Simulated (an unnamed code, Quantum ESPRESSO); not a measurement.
# ZrO2 (tetragonal): bulk modulus from a few volumes

How stiff is tetragonal ZrO2 under hydrostatic load? Each row relaxes cell and atoms at a set pressure. The symmetry of the cell is held, so distortions that would lower it, which this phase may prefer, aren't tested. The phase is followed to these pressures whether or not it stays the stable one.

Calculated with the unnamed code, PBEsol, PAW files of the set soft_1, cutoff 600 eV, Fermi–Dirac smearing 0.02 eV, k-mesh 8×8×6, no spin polarisation, no spin-orbit coupling.

Reference cell, relaxed at zero pressure with PBEsol (P4_2/nmc): a = 3.5844 Å, b = 3.5844 Å, c = 5.1785 Å, α = 90.00°, β = 90.00°, γ = 90.00°.

```csv
atom,x,y,z
Zr,0.0000,0.0000,0.0000
Zr,0.5000,0.5000,0.5000
O,0.0000,0.5000,0.2012
O,0.0000,0.5000,0.7012
O,0.5000,0.0000,0.2988
O,0.5000,0.0000,0.7988
```

| V (Å³/atom) | V/V0 | P (GPa) | E − E0 (meV/atom) |
| --- | --- | --- | --- |
| 11.3508 | 1.0236 | −4.000 | 3.4 |
| 10.8126 | 0.9751 | 4.996 | 4.2 |
| 10.3664 | 0.9348 | 14.993 | 31.4 |
| 10.1784 | 0.9179 | 19.991 | 51.9 |
| 9.8539 | 0.8886 | 30.000 | 102.2 |

V0 = 11.0891 Å³ an atom, where the residual pressure P0 is −0.002 GPa. **Question.** Fit the Birch–Murnaghan law and give the pressure and the energy at V = 10.5750 Å³ an atom, a row left out above.

With the Eulerian strain f = ½[(V0/V)^(2/3) − 1] and F = (P − P0)/[3f(1 + 2f)^(5/2)], the third-order law is the line F = B0 + (3/2) B0 (B′ − 4) f.

| f | F (GPa) |
| --- | --- |
| 0.04096 | 200.55 |
| 0.02940 | 196.53 |
| 0.02298 | 194.43 |
| 0.00849 | 188.19 |
| −0.00772 | 179.58 |

A straight line through the 5 rows: the means are 0.01882 for f and 191.86 for F, Σ(Δx)² = 0.001431 and ΣΔxΔy = 0.6163, so the slope is 0.6163/0.001431 = 430.84 and the intercept 191.86 − (430.84)(0.01882) = 183.75.

Hence B0 = 183.7 GPa and B′ = 4 + (430.8)/(1.5 × 183.7) = 5.56. For the withheld volume f = 0.01608, F = 190.67 GPa and P = 9.95 GPa. The run itself gives 10.00 GPa, so the estimate misses by 0.05 GPa; the fitted rows themselves lie up to 0.13 GPa off the law.

Integrating the same law gives E − E0 = (9/2) B0 V0 f²[1 + (B′ − 4) f] + P0(V0 − V), with 1 GPa Å³ = 6.2415 meV: 15.2 meV an atom. The run itself gives 15.2 meV, so the estimate misses by 0.0 meV, a rounding's worth.

The same fit over all rows at other levels or in other programs gives B0 = 185 GPa with PBEsol (Quantum ESPRESSO, PseudoDojo) and 185 GPa with PBEsol (Quantum ESPRESSO, GBRV).

Measured cost of this study's runs, whether or not they are used above (PBEsol, ZrO2, 6 atoms, k-mesh 8×8×6), on shared hosts:

| program | run | cutoff | hardware | runs | wall time |
| --- | --- | --- | --- | --- | --- |
| unnamed code | cell relaxation | 600 eV | 4 threads of Arm Neoverse V1 | 1 | 20 s |
| unnamed code | cell relaxation and bands | 600 eV | 4 threads of Arm Neoverse V1 | 7 | 12 to 29 s each |

[Logs are printed without paths, hosts, clocks, repeated set-up lines and the standing remarks that a program may print on its own settings, such as how far it seeks lower states.]

[This study's Quantum ESPRESSO runs used version 7.5.]
